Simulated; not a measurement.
# Do the potentials matter for GW? Te2Mo (P6_3/mmc) at Γ

Aim: G0W0 levels of Te2Mo (P6_3/mmc) at Γ with PAW set soft_1, hard PAW, norm-conserving and all-electron data.

Method: G0W0 on PBE, plane waves, several kinds of atomic data.

Most raw output is cut from this account.

**1. Set-up**

It takes space group P6_3/mmc (No. 194, hexagonal). The conventional cell has a = 3.518 Å, b = 3.518 Å, c = 13.974 Å, α = 90.00°, β = 90.00°, γ = 120.00°. Nearest to Te lie 3 Mo at 2.72 Å. Nearest to Mo lie 6 Te at 2.72 Å. Farther neighbours and most contacts between anions are not listed.

The cell and positions come from the Crystallography Open Database and are kept as given unless a step says otherwise. Spin-orbit coupling is left out unless a step names it.

**2. PAW set soft_1 data**

G0W0 replaces the xc potential by the self-energy, built once from these orbitals. Only a window of levels is corrected, while the sums run over the empty bands that the input names. This step takes PAW set soft_1 files.

This step: G0W0 on PBE, plane waves, PAW; PAW set soft_1.

Contents of input.yaml:

```yaml
crystal:
  lattice:
    - [3.5182, 0.0, 0.0]
    - [-1.7591, 3.0468505756, 0.0]
    - [0.0, 0.0, 13.9736]
  atoms:
    - { symbol: Te, position: [0.3333333333, 0.6666666667, 0.621] }
    - { symbol: Te, position: [0.6666666667, 0.3333333333, 0.121] }
    - { symbol: Te, position: [0.3333333333, 0.6666666667, 0.879] }
    - { symbol: Te, position: [0.6666666667, 0.3333333333, 0.379] }
    - { symbol: Mo, position: [0.3333333333, 0.6666666667, 0.25] }
    - { symbol: Mo, position: [0.6666666667, 0.3333333333, 0.75] }
kpoints:
  mp_grid: { grid: [6, 6, 2] }
hamiltonian:
  xc: pbe
  pseudopotentials: { kind: paw, paw: { folder: soft_1 } }
scf:
  occupations: { method: fixed }
gw:
  n_empty_bands: 624
  ecut_chi: 150.0
  qp_bands: [v6, c3]
  qp_kpoints: [[0, 0, 0]]
  screening: { model: contour_deformation }
```

Run with:

```console
$ dft run input.yaml --threads 3 --pin off --max-ram 92160MiB --backend cuda --events-out ev --progress --plain --runs-dir out --devices 1 --max-vram 13GiB
```

It took 33 s on 1 × NVIDIA H100 80GB HBM3 (shared by 6 runs) with 3 threads of AMD EPYC 7R13 (Zen 3), shared host; peak memory 1.9 GiB; 41 s of CPU time.

This step gave:

```yaml
bands_summed: 670
rpa_eps_infinity_on_this_mesh_eigenvalues: 10.67, 19.59, 19.59
plane_waves_in_the_screening_matrix: 639
q_points_in_the_mesh: 72
least_direct_g0w0_gap_on_the_computed_points: 3.009 eV
```

**3. Hard PAW data**

This step: G0W0 on PBE, plane waves, PAW.

input.yaml, as its differences from that of step 2:

```diff
@@ -16,3 +16,3 @@
   xc: pbe
-  pseudopotentials: { kind: paw, paw: { folder: soft_1 } }
+  pseudopotentials: { kind: paw, source: dft }
 scf:
```

Elapsed: 38 s, on 1 × NVIDIA H100 80GB HBM3 (shared by 6 runs) with 3 threads; peak memory 2.4 GiB; 62 s of CPU time.

This step gave:

```
bands summed                                 : 670
RPA ε∞ on this mesh (eigenvalues)            : 10.67, 19.59, 19.59
plane waves in the screening matrix          : 639
q-points in the mesh                         : 72
least direct G0W0 gap on the computed points : 2.998 eV
```

**4. Norm-conserving data**

This step: G0W0 on PBE, plane waves, norm-conserving pseudopotentials.

input.yaml, as its differences from that of step 3:

```diff
@@ -16,3 +16,3 @@
   xc: pbe
-  pseudopotentials: { kind: paw, source: dft }
+  pseudopotentials: { kind: nc }
 scf:
```

Wall time 64 s (1 × NVIDIA H100 80GB HBM3 (shared by 6 runs) with 3 threads); peak memory 3.7 GiB; 1.8 min of CPU time.

This step gave:

```yaml
bands_summed: 670
rpa_eps_infinity_on_this_mesh_eigenvalues: 10.71, 19.64, 19.64
plane_waves_in_the_screening_matrix: 639
least_direct_g0w0_gap_on_the_computed_points: 3.029 eV
```

**5. All-electron data**

This step: G0W0 on PBE, plane waves, all-electron datasets made for the crystal.

input.yaml, as its differences from that of step 4:

```diff
@@ -16,3 +16,3 @@
   xc: pbe
-  pseudopotentials: { kind: nc }
+  pseudopotentials: { kind: all_electron }
 scf:
```

Run time: 6.7 min. Hardware: 1 × NVIDIA H100 80GB HBM3 (shared by 6 runs) with 3 threads; peak memory 13 GiB.

This step gave:

```yaml
bands_summed: 770
rpa_eps_infinity_on_this_mesh_eigenvalues: 10.66, 19.59, 19.59
plane_waves_in_the_screening_matrix: 639
least_direct_g0w0_gap_on_the_computed_points: 3.017 eV
```

**6. The levels at Γ**

PBE levels at Γ, in eV from the top filled level at Γ, which need not be the valence top:

| band | PAW set soft_1 | hard PAW | norm-conserving | all-electron |
| --- | --- | --- | --- | --- |
| v6 | -1.049 | -1.049 | -1.056 | -1.048 |
| v5 | -1.049 | -1.049 | -1.056 | -1.048 |
| v4 | -1.013 | -1.014 | -1.020 | -1.013 |
| v3 | -1.013 | -1.014 | -1.020 | -1.013 |
| v2 | -0.323 | -0.324 | -0.322 | -0.325 |
| v1 | 0.000 | 0.000 | 0.000 | 0.000 |
| c1 | 2.904 | 2.904 | 2.893 | 2.904 |
| c2 | 2.904 | 2.904 | 2.893 | 2.904 |
| c3 | 3.037 | 3.036 | 3.026 | 3.037 |

G0W0 levels at Γ, in eV from the top filled level at Γ, which need not be the valence top:

| band | PAW set soft_1 | hard PAW | norm-conserving | all-electron |
| --- | --- | --- | --- | --- |
| v6 | -1.033 | -1.036 | -1.041 | -1.033 |
| v5 | -1.033 | -1.036 | -1.041 | -1.033 |
| v4 | -0.985 | -0.988 | -0.994 | -0.986 |
| v3 | -0.985 | -0.988 | -0.994 | -0.986 |
| v2 | -0.764 | -0.766 | -0.721 | -0.747 |
| v1 | 0.000 | 0.000 | 0.000 | 0.000 |
| c1 | 3.008 | 2.998 | 3.029 | 3.017 |
| c2 | 3.008 | 2.998 | 3.029 | 3.017 |
| c3 | 3.130 | 3.118 | 3.151 | 3.139 |

Times are wall times on 1 × NVIDIA H100 80GB HBM3 (shared by 6 runs) with 3 threads of AMD EPYC 7R13 (Zen 3), shared host, good to a factor of about two.

| data | cutoff (eV) | plane waves | electrons | time | host memory (GiB) |
| --- | --- | --- | --- | --- | --- |
| PAW set soft_1 | 420 | 2909 | 92.0 | 33 s | 1.9 |
| hard PAW | 640 | 5559 | 92.0 | 38 s | 2.4 |
| norm-conserving | 1120 | 12821 | 92.0 | 64 s | 3.7 |
| all-electron | 2805 | 50641 | 292.0 | 6.7 min | 13 |

**7. Outcome**

| Quantity | Value |
| --- | --- |
| PAW set soft_1 | direct gap at Γ 3.01 eV (start 2.90 eV) |
| hard PAW | direct gap at Γ 3.00 eV (start 2.90 eV) |
| norm-conserving | direct gap at Γ 3.03 eV (start 2.89 eV) |
| all-electron | direct gap at Γ 3.02 eV (start 2.90 eV) |
| settings | 6×6×2 mesh, 624 empty bands, screening to 150 eV |

In words: Against the all-electron run, the direct G0W0 gap at Γ differs by −0.01 eV (PAW set soft_1), −0.02 eV (hard PAW) and +0.01 eV (norm-conserving), and the starting gap by +0.0002, −0.0005 and −0.01 eV. The largest difference in any level is +0.03 eV, for v2 on norm-conserving data. All runs share mesh, empty bands and screening cutoff, which are modest; harder data converge more slowly in bands, so part of the differences is basis error. The many-body steps are scalar-relativistic: spin-orbit coupling is not in them.

[Paths, hosts, dates, memory and timing lines, banners, echoed tables and standing remarks are left out of the program output.]

[Logs are printed without paths, hosts, clocks, repeated set-up lines and the standing remarks that a program may print on its own settings, such as how far it seeks lower states.]

[Runs of the session that timed out or met a known fault of the program may be left out.]

[Cells called generated may have been cut or substituted from an entry of the Crystallography Open Database or the Materials Project.]

[Hosts, paths, dates, database ids (printed as entryN), source tags and the programs' standing remarks are cut or masked in the printed files.]
